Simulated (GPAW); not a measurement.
# Core-hole calculation of the As K edge in As on a P site in P, part 3 of 3

What would an atomic-resolution core-loss or X-ray measurement see at and around this defect? System: As on a P site in P.

GPAW 26.7.0; X-ray absorption from dipole matrix elements to empty bands, plane-wave PAW PBE.

So far. Step 5 (Spectrum with XCH, As atom 1): Main maxima below 22 eV (height): 1.6 eV (2.26), 13.6 eV (0.93) and 19.4 eV (0.91). A K edge sees empty p states on the absorber. Step 5 (Spectrum with XCH, As atom 1): The energy difference (zero at 11903 eV) isn't read as a photon energy: for so heavy an absorber the terms left out (the hole's spin, the functional's error) amount to tens of eV or more.

## 7. Spectrum with XCH, P atom 15

The holes are 7.0 Å apart. The excited electron is kept in the cell, where it fills the lowest empty states and screens the hole. After the field has converged, empty bands are computed with the density fixed and the dipole matrix elements are summed.

The absorber has 1 P at 2.22 Å, 1 P at 2.25 Å and 1 As at 2.35 Å (distorted pyramidal; 2.4 Å from the defect atom).

The input, xas.py:

```python
import numpy as np
from ase import Atoms
from ase.parallel import parprint, paropen
from gpaw import GPAW, PW, FermiDirac, Mixer, MixerDif, setup_paths
from gpaw.test import gen
setup_paths.insert(0, '.')
gen('P', name='fch1s', xcname='PBE', corehole=(1, 0, 1), write_xml=True)
from gpaw.mpi import world
world.barrier()

atoms = Atoms('AsP15',
    cell=[[-1.6582, 5.242, -4.3793],
     [1.6582, -5.242, -4.3793],
     [-4.9746, -5.242, 0]],
    scaled_positions=[[0.7433592, 0.8239009, 0.6936398],
     [0.2405591, 0.3372602, 0.6988794],
     [0.9940795, 0.5892215, 0.2004362],
     [0.4918006, 0.0908322, 0.1977892],
     [0.7133168, 0.3665525, 0.5498373],
     [0.208358, 0.8668166, 0.5508002],
     [0.9641535, 0.1157486, 0.0519115],
     [0.4593127, 0.615025, 0.0535785],
     [0.5014049, 0.9112772, 0.8032799],
     [0.0080811, 0.4112764, 0.8012735],
     [0.7571955, 0.6635312, 0.2999288],
     [0.2583919, 0.1631123, 0.3032626],
     [0.5341176, 0.3848359, 0.9477638],
     [0.0495681, 0.8841562, 0.9572007],
     [0.7901114, 0.1433, 0.4387167],
     [0.286161, 0.6332097, 0.4517384]],
    pbc=True)
atoms.calc = calc = GPAW(legacy_gpaw=True, mode=PW(400, force_complex_dtype=True), xc='PBE', setups={14: 'fch1s'},
    kpts={'size': (2, 2, 2), 'gamma': True}, occupations=FermiDirac(0.04),
    charge=-1, mixer=Mixer(0.1, 5, 50), maxiter=150,
    convergence={'density': 0.0001, 'eigenstates': 1e-6}, txt='scf.txt')
energy = atoms.get_potential_energy() + calc.get_reference_energy()
ef = calc.get_fermi_level()
out = dict(energy=energy, fermi=ef, forces=atoms.get_forces().tolist())
parprint(f'all-electron energy {energy:.4f} eV, Fermi level {ef:.4f} eV')
ev = np.array([[calc.get_eigenvalues(k, s) for k in range(len(calc.get_ibz_k_points()))] for s in range(calc.get_number_of_spins())])
out['homo'], out['lumo'], out['counts'] = ev[ev < ef].max(), ev[ev > ef].min(), sorted(set((ev < ef).sum((0, 2)).tolist()))
out['filled'] = (ev[:, 0] < ef).sum(1).tolist()

from ase.units import Ha
from gpaw.xas import dipole_matrix_elements
nb = int(calc.get_number_of_electrons() / 2) + 143
top, nb = nb, nb + 8 + nb // 12
nscf = calc.fixed_density(kpts={'size': (2, 2, 2), 'gamma': True}, nbands=nb,
    convergence={'bands': top, 'eigenstates': 5e-3}, maxiter=60, txt='nscf.txt')
cell = atoms.cell.array
ops = [cell.T @ U.T @ np.linalg.inv(cell.T) for U in nscf.wfs.kd.symmetry.op_scc]
filled = [40]  # bands filled in the ground state, by spin
E = np.arange(-6, 28, 0.1)
fwhm = np.interp(E, [4, 25], [0.9, 3.5])
Y, X, zero, highest = 0, 0, 1e9, 1e9
for spin in range(nscf.get_number_of_spins()):
    wfs = nscf.wfs
    mine = wfs.bd.get_slice()  # this rank's bands
    A = dipole_matrix_elements(wfs.setups[14])
    eps = np.zeros((wfs.kd.nibzkpts, nb))
    d = np.zeros((3, A.shape[1], wfs.kd.nibzkpts, nb), complex)
    for kpt in wfs.kpt_u:
        if kpt.s == spin and 14 in kpt.P_ani:
            eps[kpt.k, mine] = kpt.eps_n * Ha
            d[:, :, kpt.k, mine] = (kpt.weight * wfs.nspins / 2) ** 0.5 * np.inner(A, kpt.P_ani[14])
    world.sum(eps)
    world.sum(d)
    T = np.einsum('amkn,bmkn->abkn', d, d.conj()).real
    T = sum(np.einsum('ai,ijkn,bj->abkn', R, T, R) for R in ops) / len(ops)
    empty = np.ones_like(eps, bool) & (np.arange(nb) >= filled[spin])
    zero, highest = min(zero, eps[empty].min()), min(highest, eps[:, top - 1].min())
    lines = [(eps, T, empty)] if spin == 0 else lines + [(eps, T, empty)]
for eps, T, empty in lines:
    f = np.einsum('aakn->akn', T).reshape(3, -1)
    x = eps.ravel() - zero
    w = np.interp(x, E, fwhm) / 2.35482
    g = np.exp(-0.5 * ((E[:, None] - x) / w) ** 2) / (w * (2 * np.pi) ** 0.5)
    Y = Y + (f * empty.ravel()) @ g.T
    X = X + (f * ~empty.ravel()) @ g.T
out.update(E=E.round(2).tolist(), xas=Y.tolist(), xes=X.tolist(), zero=zero, valid=highest - zero, nk=len(eps), nb=nb)
for i in range(0, len(E), 10):
    parprint(f'{E[i]:7.2f}', *(f'{v:10.3e}' for v in Y[:, i]))
import json
with paropen('out.json', 'w') as f:
    json.dump(out, f)
```

On the command line:

```console
> OMP_NUM_THREADS=1 mpirun -n 4 gpaw python xas.py
```

Numbers of over 12 decimals in the logs are rounded to 6 here.

Output:

```text
Input parameters:
  charge: -1
  convergence: {density: 0.0001,
                eigenstates: 1e-06}
  kpts: {gamma: True,
         size: (2, 2, 2)}
  maxiter: 150
  mixer: {backend: pulay,
          beta: 0.1,
          method: separate,
          nmaxold: 5,
          weight: 50}
  mode: {ecut: 400.0,
         force_complex_dtype: True,
         name: pw}
  occupations: {fixmagmom: False,
[...]
*p    :     0.377436
*d    :     0.000000
--------------------------------

Diagonalizing with gridspacing h=0.050

state   all-electron     PAW
-------------------------------
3s:      -0.985623    -0.986051
3p:      -0.622564    -0.622827
*d:                   -0.149877
*f:                   -0.018076
-------------------------------
all-electron energy -198974.7566 eV, Fermi level 7.0064 eV
[...]
26.00  2.458e-06  2.175e-06  3.000e-06
  27.00  2.410e-06  1.906e-06  2.906e-06
[key lines of the parts left out:]
Converged after 18 iterations.
Dipole moment: (0.697531, -1.554603, 0.442300) |e|*Ang
Free energy:    -94.118229
Fermi level: 7.00639
```

It took 72 s on 4 MPI ranks of Arm Neoverse V2, shared host; peak memory 0.4 GiB; 4.8 min of CPU time.

The P K spectrum, P atom 15, excited-electron core hole (neutral cell) (energy from the bottom of the conduction band, which holds the excited electron; intensity scaled to a mean of 1 over the first 20 eV):

```csv
E (eV),isotropic,ε ∥ x,ε ∥ y,ε ∥ z
-2.0,0.00,0.00,0.00,0.00
-1.4,0.00,0.00,0.00,0.00
-0.8,0.03,0.05,0.04,0.02
-0.2,0.57,0.77,0.54,0.41
0.4,1.80,2.33,1.35,1.71
1.0,2.59,2.71,2.36,2.72
1.6,2.61,2.86,2.14,2.82
2.2,2.34,2.95,1.67,2.38
2.8,1.49,1.54,1.58,1.34
3.4,0.91,0.70,1.05,0.97
4.0,0.95,0.54,1.44,0.88
4.6,0.99,1.00,1.02,0.95
5.2,0.77,0.96,0.43,0.91
5.8,0.63,0.59,0.66,0.63
6.4,0.71,0.67,0.85,0.60
7.0,0.82,0.87,0.70,0.88
7.6,0.74,0.79,0.55,0.88
8.2,0.61,0.60,0.53,0.71
8.8,0.58,0.54,0.59,0.62
9.4,0.60,0.55,0.69,0.56
10.0,0.64,0.59,0.79,0.55
10.6,0.74,0.72,0.91,0.60
11.2,0.85,0.83,1.03,0.67
11.8,0.87,0.84,1.03,0.75
12.4,0.86,0.79,0.96,0.83
13.0,0.86,0.79,0.92,0.88
13.6,0.87,0.84,0.89,0.89
14.2,0.86,0.91,0.79,0.88
14.8,0.82,0.91,0.68,0.89
15.4,0.78,0.84,0.61,0.90
16.0,0.76,0.77,0.64,0.88
16.6,0.77,0.75,0.72,0.83
17.2,0.80,0.79,0.84,0.77
17.8,0.84,0.85,0.93,0.73
18.4,0.87,0.88,0.99,0.73
19.0,0.88,0.87,0.99,0.77
19.6,0.85,0.83,0.94,0.79
20.2,0.82,0.78,0.88,0.80
20.8,0.79,0.75,0.82,0.79
21.4,0.76,0.74,0.78,0.77
22.0,0.73,0.73,0.74,0.73
22.6,0.70,0.71,0.69,0.69
23.2,0.66,0.68,0.64,0.65
```

Main maxima below 22 eV (height): 1.2 eV (2.69), 4.4 eV (1.01), 7.1 eV (0.82), 11.7 eV (0.88) and 18.8 eV (0.88). 

The total-energy difference is 2156.29 eV. One term is added: -15.96 eV, since the hole is spin-paired here and a spin-polarised one costs that much less in the free atom (computed apart). The photon energy is then 2140.33 eV. The functional leaves an error of a few eV in such absolute values.

## 8. Spectrum with XCH, P atom 3

The holes are 7.0 Å apart. The excited electron is kept in the cell, where it fills the lowest empty states and screens the hole. After the field has converged, empty bands are computed with the density fixed and the dipole matrix elements are summed.

The absorber has 2 P at 2.22 Å and 1 P at 2.27 Å (distorted pyramidal; 3.3 Å from the defect atom).

Edit xas.py of step 7 so:

```diff
@@ -31,3 +31,3 @@
     pbc=True)
-atoms.calc = calc = GPAW(legacy_gpaw=True, mode=PW(400, force_complex_dtype=True), xc='PBE', setups={14: 'fch1s'},
+atoms.calc = calc = GPAW(legacy_gpaw=True, mode=PW(400, force_complex_dtype=True), xc='PBE', setups={2: 'fch1s'},
     kpts={'size': (2, 2, 2), 'gamma': True}, occupations=FermiDirac(0.04),
@@ -58,3 +58,3 @@
     mine = wfs.bd.get_slice()  # this rank's bands
-    A = dipole_matrix_elements(wfs.setups[14])
+    A = dipole_matrix_elements(wfs.setups[2])
     eps = np.zeros((wfs.kd.nibzkpts, nb))
@@ -62,5 +62,5 @@
     for kpt in wfs.kpt_u:
-        if kpt.s == spin and 14 in kpt.P_ani:
+        if kpt.s == spin and 2 in kpt.P_ani:
             eps[kpt.k, mine] = kpt.eps_n * Ha
-            d[:, :, kpt.k, mine] = (kpt.weight * wfs.nspins / 2) ** 0.5 * np.inner(A, kpt.P_ani[14])
+            d[:, :, kpt.k, mine] = (kpt.weight * wfs.nspins / 2) ** 0.5 * np.inner(A, kpt.P_ani[2])
     world.sum(eps)
```

Output:

```text
Input parameters:
  charge: -1
  convergence: {density: 0.0001,
                eigenstates: 1e-06}
  kpts: {gamma: True,
         size: (2, 2, 2)}
  maxiter: 150
  mixer: {backend: pulay,
          beta: 0.1,
          method: separate,
          nmaxold: 5,
          weight: 50}
  mode: {ecut: 400.0,
         force_complex_dtype: True,
         name: pw}
  occupations: {fixmagmom: False,
[...]
*p    :     0.377436
*d    :     0.000000
--------------------------------

Diagonalizing with gridspacing h=0.050

state   all-electron     PAW
-------------------------------
3s:      -0.985623    -0.986051
3p:      -0.622564    -0.622827
*d:                   -0.149877
*f:                   -0.018076
-------------------------------
all-electron energy -198974.6456 eV, Fermi level 7.0067 eV
[...]
26.00  2.542e-06  2.178e-06  2.987e-06
  27.00  2.396e-06  1.834e-06  2.774e-06
[key lines of the parts left out:]
Converged after 17 iterations.
Dipole moment: (0.558206, -1.407532, 0.306652) |e|*Ang
Free energy:    -94.006137
Fermi level: 7.00669
```

Run time: 78 s. Hardware: 4 MPI ranks; peak memory 0.4 GiB; 5.2 min of CPU time.

The P K spectrum, P atom 3, excited-electron core hole (neutral cell) (energy from the bottom of the conduction band, which holds the excited electron; intensity scaled to a mean of 1 over the first 20 eV):

```csv
E (eV),isotropic,ε ∥ x,ε ∥ y,ε ∥ z
-2.0,0.00,0.00,0.00,0.00
-1.4,0.00,0.00,0.00,0.00
-0.8,0.03,0.04,0.04,0.01
-0.2,0.52,0.67,0.62,0.27
0.4,1.74,2.16,1.53,1.52
1.0,2.52,2.68,2.17,2.70
1.6,2.58,2.80,1.93,3.00
2.2,2.37,3.12,1.59,2.40
2.8,1.45,1.79,1.32,1.26
3.4,0.83,0.67,0.93,0.90
4.0,0.92,0.52,1.37,0.86
4.6,0.94,1.01,0.94,0.88
5.2,0.75,0.92,0.46,0.88
5.8,0.63,0.55,0.71,0.65
6.4,0.73,0.61,0.94,0.64
7.0,0.81,0.83,0.75,0.86
7.6,0.71,0.74,0.56,0.84
8.2,0.60,0.57,0.54,0.68
8.8,0.60,0.57,0.61,0.61
9.4,0.64,0.60,0.72,0.60
10.0,0.70,0.65,0.82,0.62
10.6,0.79,0.75,0.94,0.67
11.2,0.87,0.87,1.03,0.71
11.8,0.89,0.92,0.98,0.77
12.4,0.87,0.89,0.89,0.83
13.0,0.87,0.87,0.86,0.89
13.6,0.90,0.91,0.84,0.95
14.2,0.90,0.97,0.75,0.98
14.8,0.87,0.97,0.65,0.98
15.4,0.82,0.89,0.60,0.95
16.0,0.78,0.82,0.64,0.90
16.6,0.79,0.79,0.73,0.84
17.2,0.82,0.83,0.83,0.79
17.8,0.85,0.88,0.91,0.77
18.4,0.87,0.89,0.94,0.77
19.0,0.86,0.86,0.91,0.80
19.6,0.82,0.80,0.84,0.81
20.2,0.77,0.75,0.77,0.80
20.8,0.73,0.71,0.72,0.77
21.4,0.71,0.70,0.70,0.74
22.0,0.69,0.69,0.68,0.70
22.6,0.67,0.68,0.67,0.65
23.2,0.64,0.66,0.65,0.63
```

Main maxima below 22 eV (height): 1.3 eV (2.60), 4.4 eV (0.95), 7.0 eV (0.81), 14.0 eV (0.90) and 18.5 eV (0.87). 

The total-energy difference is 2156.40 eV. With the free-atom term of -15.96 eV for this edge, the photon energy is 2140.44 eV.

## 9. The sites side by side

```csv
atom,surroundings,onset shift (eV),energy of the highest intensity below 22 eV
15,"1 P at 2.22 Å, 1 P at 2.25 Å and 1 As at 2.35 Å (distorted pyramidal; 2.4 Å from the defect atom)",+0.00,1.2
3,2 P at 2.22 Å and 1 P at 2.27 Å (distorted pyramidal; 3.3 Å from the defect atom),+0.11,1.3
```

On one energy scale, from the first site's zero:

```
E (eV)  atom 15  atom 3
  -2.0     0.00    0.00
  -1.0     0.01    0.00
   0.0     0.98    0.68
   1.0     2.59    2.43
   2.0     2.50    2.55
   3.0     1.21    1.31
   4.0     0.95    0.90
   5.0     0.85    0.87
   6.0     0.63    0.64
   7.0     0.82    0.81
   8.0     0.65    0.64
   9.0     0.59    0.60
  10.0     0.64    0.69
  11.0     0.82    0.83
  12.0     0.87    0.89
  13.0     0.86    0.87
  14.0     0.87    0.90
  15.0     0.81    0.86
  16.0     0.76    0.79
  17.0     0.79    0.80
  18.0     0.85    0.86
  19.0     0.88    0.86
  20.0     0.83    0.80
  21.0     0.78    0.73
  22.0     0.73    0.69
  23.0     0.67    0.66
```

## 10. Outcome

```json
{"absorber and edge": "As K, atom 1 of the ground-state input (counted from 1)", "surroundings": "2 P at 2.35 Å and 1 P at 2.40 Å (distorted pyramidal; the defect atom itself)", "highest intensity below 22 eV": "1.6 eV above the zero, height 2.26"}
```

What this shows: The As K edge of atom 1, with 2 P at 2.35 Å and 1 P at 2.40 Å (distorted pyramidal; the defect atom itself), has its highest intensity of the first 22 eV at 1.6 eV above the zero, 2.3 times the mean level of the first 20 eV (Gaussian full width 2.14 eV up to 4 eV, rising linearly to 3.5 eV at 25 eV). The P K spectra of the 2 sites differ in shape by up to 4 % r.m.s. after the best shift, and their zeros spread over 0.11 eV. At the As K edge of atom 1 polarisation matters most near 2.0 eV, where the curves differ by 0.6 on this scale. The script folds with a Gaussian, whereas the core hole's own line is a Lorentzian, so the onset is too steep and the first peak too high. In so small a cell the defects form an ordered array, and no site is far from one. The mesh is coarse (0.50 Å⁻¹ between points), so small maxima may be mesh ripples.

[Banner, clock and machine lines of the logs are left out without a mark of their own.]

[Logs are printed without paths, hosts, clocks, repeated set-up lines and the standing remarks that a program may print on its own settings, such as how far it seeks lower states.]

[Hosts, paths, dates, database ids (printed as entryN), source tags and the programs' standing remarks are cut or masked in the printed files.]

[Lists of maxima count a maximum above −3 eV only where it reaches 4 % of the highest in the window and stands out from its surroundings by 2 % of it (1.5 % where it reaches 55 %); shoulders and weaker maxima are passed over, and of the rest the first, up to two pre-edge ones and the few strongest are named.]
